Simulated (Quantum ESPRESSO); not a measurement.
Consider TiO2 (Rutile, P4_2/mnm).

```xyz
6
Lattice="4.5922 0.0000 0.0000 0.0000 4.5922 0.0000 0.0000 0.0000 2.9574" Properties=species:S:1:pos:R:3 pbc="T T T"
Ti    2.2961    2.2961    1.4787
Ti    0.0000    0.0000    0.0000
O     3.6965    0.8957    1.4787
O     3.1918    3.1918    0.0000
O     0.8957    3.6965    1.4787
O     1.4004    1.4004    0.0000
```

Absorber: atom 1, with 4 O at 1.95 Å and 2 O at 1.98 Å (octahedral, site symmetry mmm). Method: Quantum ESPRESSO XSpectra, PBE, full core hole (charged cell), 12-atom cell with 5.5 Å between holes, 4×4×4 k points, dipole transitions, Lorentzian half width 0.47 eV up to 4 eV, rising linearly to 4 eV at 25 eV (counted from xe0, 0.2 eV below the zero used here).

Question: Where do the maxima of the Ti K edge fall?

Main maxima up to 30 eV above the zero (height): 2.4 eV (0.26), 5.4 eV (0.28) and 21.2 eV (2.65). A K edge sees empty p states. The first eV above the zero hold little dipole weight, as the lowest empty bands are of d character; the main edge, of 4p character, rises through 0.6 near 10 eV above the zero. The total-energy difference plus the lowest empty eigenvalue puts the zero at 4985.58 eV. One term is added: -22.82 eV, since the hole is spin-paired here and a spin-polarised one costs that much less in the free atom (computed apart). The photon energy is then 4962.76 eV. The tabulated edge of the element is 4966 eV. The functional and the charged cell's background leave an error of a few eV in such absolute values.

The Ti K spectrum (energy from the lowest empty level; intensity scaled to a mean of 1 over the first 20 eV; the points at xe0, where the cut of filled states can leave a spike, are interpolated; polarised curves are means over the symmetry-equivalent atoms):

```tsv
E (eV)	isotropic	ε ⊥ c	ε ∥ c
-2.0	0.03	0.03	0.03
-1.4	0.03	0.03	0.03
-0.8	0.03	0.03	0.04
-0.2	0.05	0.05	0.05
0.4	0.07	0.07	0.07
1.0	0.08	0.08	0.08
1.6	0.14	0.14	0.14
2.2	0.24	0.20	0.32
2.8	0.24	0.19	0.34
3.4	0.18	0.16	0.24
4.0	0.15	0.14	0.16
4.6	0.20	0.19	0.23
5.2	0.27	0.24	0.34
5.8	0.27	0.24	0.32
6.4	0.23	0.22	0.25
7.0	0.22	0.22	0.21
7.6	0.24	0.25	0.22
8.2	0.29	0.31	0.25
8.8	0.37	0.40	0.29
9.4	0.47	0.53	0.35
10.0	0.60	0.68	0.43
10.6	0.75	0.86	0.53
11.2	0.91	1.04	0.64
11.8	1.04	1.19	0.75
12.4	1.16	1.30	0.88
13.0	1.27	1.40	1.01
13.6	1.39	1.51	1.16
14.2	1.53	1.64	1.31
14.8	1.68	1.79	1.47
15.4	1.85	1.95	1.65
16.0	2.03	2.12	1.84
16.6	2.20	2.29	2.03
17.2	2.36	2.43	2.20
17.8	2.47	2.53	2.36
18.4	2.54	2.57	2.49
19.0	2.59	2.58	2.61
19.6	2.62	2.58	2.70
20.2	2.64	2.57	2.77
20.8	2.65	2.56	2.82
21.4	2.65	2.56	2.83
22.0	2.64	2.55	2.81
22.6	2.61	2.53	2.76
23.2	2.56	2.50	2.69
23.8	2.50	2.45	2.61
24.4	2.44	2.39	2.52
25.0	2.37	2.33	2.44
25.6	2.30	2.27	2.37
26.2	2.23	2.20	2.29
26.8	2.16	2.12	2.23
27.4	2.09	2.05	2.17
28.0	2.04	2.00	2.12
28.6	2.00	1.95	2.09
29.2	1.97	1.92	2.08
29.8	1.96	1.90	2.07
30.4	1.96	1.90	2.07
31.0	1.97	1.91	2.09
31.6	1.99	1.93	2.10
```

Quadrupole 1s→3d transitions, which feed the pre-edge, are not in the dipole spectrum. The holes are only 5.5 Å apart, so the shape is probably not converged with cell size; no larger cell was run here. Lifetime broadening is put in by hand, and intensities beyond about 20 eV depend on it and on the partial waves. The structure is a published determination, not relaxed.

Measured cost of the runs behind these results (PBE, TiO2, cutoff 47 Ry), on shared hosts:

| program | run | atoms | k-mesh | core hole | hardware | wall time |
| --- | --- | --- | --- | --- | --- | --- |
| Quantum ESPRESSO's pw.x | SCF | 6 | 6×6×9 | – | 8 MPI ranks of Intel Xeon Platinum 8488C (Sapphire Rapids) | 21 s |
| Quantum ESPRESSO's pw.x | SCF | 12 | 4×4×4 | FCH | 8 MPI ranks of Intel Xeon Platinum 8488C (Sapphire Rapids) | 49 s |
| Quantum ESPRESSO's xspectra.x | a stored spectrum broadened anew | 12 | 4×4×4 | FCH | 1 thread of Intel Xeon Platinum 8488C (Sapphire Rapids) | 2.8 s |

Each time is that of one step. Some steps read the files of earlier runs, which need not all be listed here.

[Banner, clock and machine lines of the logs are left out without a mark of their own.]

[Logs are printed without paths, hosts, clocks, repeated set-up lines and the standing remarks that a program may print on its own settings, such as how far it seeks lower states.]

[Hosts, paths, dates, database ids (printed as entryN), source tags and the programs' standing remarks are cut or masked in the printed files.]

[Lists of maxima count a maximum above −3 eV only where it reaches 4 % of the highest in the window and stands out from its surroundings by 2 % of it (1.5 % where it reaches 55 %); shoulders and weaker maxima are passed over, and of the rest the first, up to two pre-edge ones and the few strongest are named.]

[This study's Quantum ESPRESSO runs used version 7.5.]
